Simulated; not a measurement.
# SiO2 (P3_121): V_Si-H, q = −3

Wanted: the geometry of V_Si-H at charge −3 in SiO2 (P3_121), and the states that it brings. We take a cell of 72 host atoms with 1 Si taken out and 1 H put in.

Calculated with an electronic-structure code; plane-wave PAW DFT, r2SCAN and HSE06; relaxation and single points of a defect supercell at fixed charge in a uniform background.

Most raw output is cut from this account.

**1. Set-up**

The cell holds 72 atoms: 23 Si, 48 O and 1 H. Its edges and angles: a = 9.842 Å, b = 9.842 Å, c = 10.833 Å, α = 90.0°, β = 90.0°, γ = 120.0°. It derives from SiO2 (space group P3_121). Nearest the centre at fractional (0.266, 0.266, 0.500): H72 at 0.61 Å, O9 at 1.61 Å, O13 at 1.61 Å, O4 at 1.62 Å, O15 at 1.62 Å, Si11 at 3.06 Å, Si2 at 3.06 Å, Si29 at 3.06 Å. The cell carries charge −3.

Screening for the image-charge correction: ε∞ = (2.49, 2.49, 2.52), ε0 = (4.64, 4.64, 4.86), computed on the host (DFPT, PBEsol, on the r2SCAN cell), and a cell off the functional's own equilibrium shifts the ionic part.

The cell's shortest repeat is 9.8 Å.

**2. Relaxing the atoms, r2SCAN**

Each atom starts 0.05 Å or so off its site in a random direction. Forces are taken at one point at (¼, ¼, ¼). The cell holds 3 electrons more than the neutral one, with a uniform background that keeps it neutral on the whole.

The input, qm3.relax/input.yaml:

```yaml
crystal:
  lattice:
    - [4.92110207, 0.0, 0.0]
    - [-2.46055103, 4.2617994, 0.0]
    - [0.0, 0.0, 5.41653476]
  atoms:
    - { symbol: Si, position: [0.531029, 0.531029, 0.0] }
    - { symbol: Si, position: [0.0, 0.468971, 0.666667] }
    - { symbol: Si, position: [0.468971, 0.0, 0.333333] }
    - { symbol: O, position: [0.269038, 0.413213, 0.784584] }
    - { symbol: O, position: [0.586787, 0.855825, 0.117918] }
    - { symbol: O, position: [0.144175, 0.730962, 0.451251] }
    - { symbol: O, position: [0.413213, 0.269038, 0.215416] }
    - { symbol: O, position: [0.730962, 0.144175, 0.548749] }
    - { symbol: O, position: [0.855825, 0.586787, 0.882082] }
  supercell: [2, 2, 2]
  defects:
    - { vacancy: 9 }
    - { interstitial: { symbol: H, position: [0.327192, 0.276084, 0.477557] } }
total_charge: -3
basis:
  ecutwfc: 500
  xc_grid: 2
hamiltonian:
  xc: r2scan
  pseudopotentials: { kind: paw, paw: { folder: soft_1 } }
kpoints:
  mp_grid: { grid: [1, 1, 1], shift: [0.25, 0.25, 0.25] }
scf:
  occupations: { method: fixed }
  max_iter: 80
output:
  forces: true
  charged_corrections:
    epsilon: [2.49, 2.49, 2.52]
    static_epsilon: [4.64, 4.64, 4.86]
    defect_position: [0.265514, 0.265514, 0.5]
relax:
  f_tol: 0.02
  max_steps: 60
  random_displacement: { amplitude: 0.05, seed: 6445 }
checkpoint:
  write: "../qm3.relax.run"
  compress: false
  write_wavefunctions: true
  write_every: 100000
```

Launch:

```sh
> dft run input.yaml --threads 4 --pin off --max-ram 14131MiB --backend cpu --events-out ev --progress --plain --runs-dir out
```

It took 4.7 min on 4 threads of Arm Neoverse V2, shared host; peak memory 2.1 GiB.

The steps of the relaxation:

| step | energy less that of the first step (eV) | largest force component (eV/Å) |
| --- | --- | --- |
| 1 | 0.0000 | 6.1031 |
| 2 | -3.0925 | 3.9397 |
| 3 | -5.2785 | 0.6961 |
| 4 | -5.4700 | 0.4691 |
| 5 | -5.6127 | 0.2174 |
| 6 | -5.6513 | 0.1717 |
| 7 | -5.6847 | 0.1615 |
| 8 | -5.6569 | 0.3717 |
| 9 | -5.7144 | 0.0812 |
| 10 | -5.7193 | 0.0820 |
| 11 | -5.7226 | 0.0455 |
| 12 | -5.7254 | 0.0603 |
| 13 | -5.7244 | 0.5073 |
| 14 | -5.7278 | 0.2572 |
| 15 | -5.7297 | 0.0908 |
| 16 | -5.7313 | 0.0161 |
| 17 | -5.7313 | 0.0162 |

Relaxation steps 8, 13 were tried and not accepted.

The atoms that moved most (Å, from the sites as typed, ahead of the random displacement, the mean shift of all atoms taken out):

| atom | dx | dy | dz | length |
| --- | --- | --- | --- | --- |
| H72 | 0.214 | 0.625 | 0.033 | 0.661 |
| O4 | 0.238 | -0.128 | -0.464 | 0.537 |
| O15 | -0.245 | 0.098 | 0.444 | 0.516 |
| O13 | 0.098 | 0.411 | -0.219 | 0.476 |
| O9 | 0.250 | 0.213 | 0.202 | 0.386 |
| Si2 | 0.202 | -0.103 | -0.043 | 0.230 |
| Si29 | 0.110 | 0.061 | -0.178 | 0.218 |
| Si11 | -0.191 | 0.098 | 0.034 | 0.217 |

The largest force component ends at 0.0162 eV/Å, within the tolerance of 0.02 eV/Å. The energy fell by 5.73 eV, counted from the randomly displaced start.

The atoms nearest to the centre after the run:

| atom | distance (Å) |
| --- | --- |
| H72 | 1.076 |
| O9 | 1.830 |
| O13 | 1.888 |
| O15 | 1.909 |
| O4 | 1.911 |
| Si2 | 2.941 |
| Si29 | 2.944 |
| Si11 | 2.953 |
| Si37 | 2.979 |

Neighbours of the added atoms: H72: O9 1.00, O13 1.73, Si37 2.40 Å.

**3. Geometry, HSE06**

A change of functional changes the forces, most of all where a carrier localises, so the structure is relaxed again under HSE06.

The sampling is now the zone centre alone.

The input, qm3.hrelax/input.yaml:

```yaml
crystal:
  checkpoint: "../qm3.relax.run"
  host: checkpoint
total_charge: -3
basis:
  ecutwfc: 420
  xc_grid: 2
hamiltonian:
  xc: hse06
  pseudopotentials: { kind: paw, paw: { folder: soft_1 } }
kpoints:
  mp_grid: { grid: [1, 1, 1] }
scf:
  occupations: { method: fixed }
  max_iter: 80
output:
  forces: true
  charged_corrections:
    epsilon: [2.49, 2.49, 2.52]
    static_epsilon: [4.64, 4.64, 4.86]
    defect_position: [0.265514, 0.265514, 0.5]
relax:
  f_tol: 0.03
  max_steps: 40
  escape_saddle: false
checkpoint:
  write: "../qm3.hrelax.run"
  compress: false
  write_wavefunctions: true
  write_every: 100000
```

The job ended after 14 min (4 threads; peak memory 2.1 GiB; 53 min of CPU time).

Relaxation path:

| step | energy less that of the first step (eV) | largest force component (eV/Å) |
| --- | --- | --- |
| 1 | 0.0000 | 0.2436 |
| 2 | -0.0088 | 0.1169 |
| 3 | -0.0182 | 0.1100 |
| 4 | -0.0191 | 0.1163 |
| 5 | -0.0156 | 0.2341 |
| 6 | -0.0229 | 0.0779 |
| 7 | -0.0235 | 0.0810 |
| 8 | -0.0242 | 0.0706 |
| 9 | -0.0247 | 0.0373 |
| 10 | -0.0248 | 0.0314 |
| 11 | -0.0251 | 0.0133 |

Relaxation step 5 was tried and not accepted.

The atoms that moved most (Å):

| atom | dx | dy | dz | length |
| --- | --- | --- | --- | --- |
| O30 | -0.024 | -0.015 | 0.034 | 0.044 |
| O42 | -0.004 | -0.028 | -0.030 | 0.042 |
| H72 | -0.005 | 0.034 | 0.014 | 0.037 |
| O32 | 0.032 | -0.010 | 0.008 | 0.035 |
| O71 | -0.021 | 0.008 | -0.024 | 0.033 |
| O43 | -0.024 | 0.020 | -0.008 | 0.032 |
| O40 | 0.015 | -0.019 | 0.021 | 0.032 |
| O35 | -0.024 | 0.005 | -0.019 | 0.031 |

The largest force component ends at 0.0133 eV/Å, within the tolerance of 0.03 eV/Å. The energy fell by 0.03 eV.

The atoms nearest to the centre after the run:

| atom | distance (Å) |
| --- | --- |
| H72 | 1.092 |
| O9 | 1.818 |
| O13 | 1.864 |
| O15 | 1.924 |
| O4 | 1.927 |
| Si29 | 2.932 |
| Si2 | 2.950 |
| Si11 | 2.963 |
| Si37 | 2.968 |

Neighbours of the added atoms: H72: O9 1.01, O13 1.68, Si37 2.41 Å.

**4. Levels and charges at this geometry**

This run also reports how far each state near the gap is spread.

The input, qm3.hyb/input.yaml:

```yaml
crystal:
  checkpoint: "../qm3.hrelax.run"
  host: checkpoint
total_charge: -3
basis:
  ecutwfc: 420
  xc_grid: 2
hamiltonian:
  xc: hse06
  pseudopotentials: { kind: paw, paw: { folder: soft_1 } }
kpoints:
  mp_grid: { grid: [1, 1, 1] }
scf:
  occupations: { method: fixed }
  max_iter: 80
output:
  forces: true
  charged_corrections:
    epsilon: [2.49, 2.49, 2.52]
    static_epsilon: [4.64, 4.64, 4.86]
    defect_position: [0.265514, 0.265514, 0.5]
  eigenvalues: true
  eigenstates: { localisation: true }
  populations: true
checkpoint:
  read: "../qm3.hrelax.run"
  write: "../qm3.hyb.run"
  compress: false
  write_wavefunctions: false
  write_every: 100000
```

Elapsed: 77 s, on 4 threads; peak memory 2.1 GiB.

From eigenstates.tsv, first k-point; energies on the run's zero. The participation number counts the atoms that a state is spread over, of 72; bands count from 0.

| spin | band | energy (eV) | occupation | participation | largest share on | share |
| --- | --- | --- | --- | --- | --- | --- |
| both | 186 | 2.729 | 2.00 | 2.7 | O13 | 0.59 |
| both | 187 | 2.863 | 2.00 | 2.2 | O13 | 0.66 |
| both | 188 | 3.130 | 2.00 | 2.7 | O4 | 0.55 |
| both | 189 | 3.329 | 2.00 | 2.2 | O4 | 0.65 |
| both | 190 | 3.448 | 2.00 | 2.0 | O15 | 0.70 |
| both | 191 | 3.514 | 2.00 | 2.6 | O15 | 0.55 |
| both | 192 | 8.603 | 0.00 | 64.5 | O60 | 0.02 |
| both | 193 | 10.606 | 0.00 | 54.0 | O61 | 0.04 |
| both | 194 | 10.629 | 0.00 | 52.7 | O67 | 0.04 |
| both | 195 | 10.911 | 0.00 | 56.4 | O59 | 0.04 |
| both | 196 | 10.989 | 0.00 | 53.4 | O66 | 0.04 |

Under HSE06 at the zone centre alone, the highest filled state is spread over 3 of 72 atoms, and the lowest empty one, 5.09 eV above it, is spread over 65 of 72 atoms.

Löwdin populations of the atoms near the centre, and their excess over far atoms of the same element, which can also hold differences between inequivalent host sites (the log counts sites from 0):

| atom | distance from the centre (Å) | electrons | excess |
| --- | --- | --- | --- |
| H72 | 1.09 | 0.569 | - |
| O9 | 1.82 | 6.751 | -0.050 |
| O13 | 1.86 | 6.879 | 0.077 |
| O15 | 1.92 | 6.895 | 0.093 |
| O4 | 1.93 | 6.901 | 0.099 |
| Si29 | 2.93 | 2.310 | 0.087 |
| Si2 | 2.95 | 2.325 | 0.103 |
| Si11 | 2.96 | 2.336 | 0.113 |

**5. Single point on the relaxed structure**

The energy is taken again at one point at (¼, ¼, ¼), on the same structure.

The sampling is now one point at (¼, ¼, ¼).

qm3.hybq/input.yaml, as its differences from qm3.hyb/input.yaml of step 4:

```diff
@@ -11,3 +11,3 @@
 kpoints:
-  mp_grid: { grid: [1, 1, 1] }
+  mp_grid: { grid: [1, 1, 1], shift: [0.25, 0.25, 0.25] }
 scf:
@@ -22,7 +22,5 @@
   eigenvalues: true
-  eigenstates: { localisation: true }
-  populations: true
 checkpoint:
   read: "../qm3.hrelax.run"
-  write: "../qm3.hyb.run"
+  write: "../qm3.hybq.run"
   compress: false
```

It took 4.5 min on 4 threads; peak memory 2.7 GiB.

Under HSE06 at one point at (¼, ¼, ¼) the largest force component on this structure is 0.02 eV/Å. Filled and empty levels lie 5.91 eV apart.

**6. What came out**

```
charge                                                                 : −3
total moment                                                           : none, the run has no spin polarisation
energy gained in the first finished relaxation of this state as set up : 5.73 eV, from the start as set up
largest displacement from the places given at the start (HSE06)        : 0.72 Å, counted against the far atoms
atoms nearest to the centre (HSE06)                                    : H 1.09, O 1.82, O 1.86, O 1.92, O 1.93, Si 2.93, Si 2.95, Si 2.96, Si 2.97 Å
highest filled state at the first k-point                              : spread over 3 of 72 atoms
lowest empty state at the first k-point                                : 5.09 eV above it, spread over 65 of 72 atoms
```

**Reading.** At charge −3 the cell relaxes by 5.73 eV from its start (a figure that depends in part on that start) in its first finished relaxation; after the last one (HSE06) atoms stand up to 0.72 Å from the places given at the start; at the first k-point the highest filled state is spread over 3 of 72 atoms and the lowest empty one lies 5.09 eV above it. The energy fell by 5.731 eV from the randomly displaced start; against the sites as typed, H72 ends farthest off, by 0.66 Å, once the mean shift is taken out. Under HSE06, first to last step the energy falls by 0.025 eV; the largest move, 0.044 Å, is that of O30. What this leaves open: one k-point off the zone centre stands for the whole zone.

[Logs are printed without paths, hosts, clocks, repeated set-up lines and the standing remarks that a program may print on its own settings, such as how far it seeks lower states.]

[Hosts, paths, dates, database ids (printed as entryN), source tags and the programs' standing remarks are cut or masked in the printed files.]

[A defect's name tells the site on which it was built; relaxed atoms can leave that site.]

[For some hosts the program warned that the k-mesh of the response run may be too coarse for force constants and the static dielectric constant; such warnings are not shown here.]
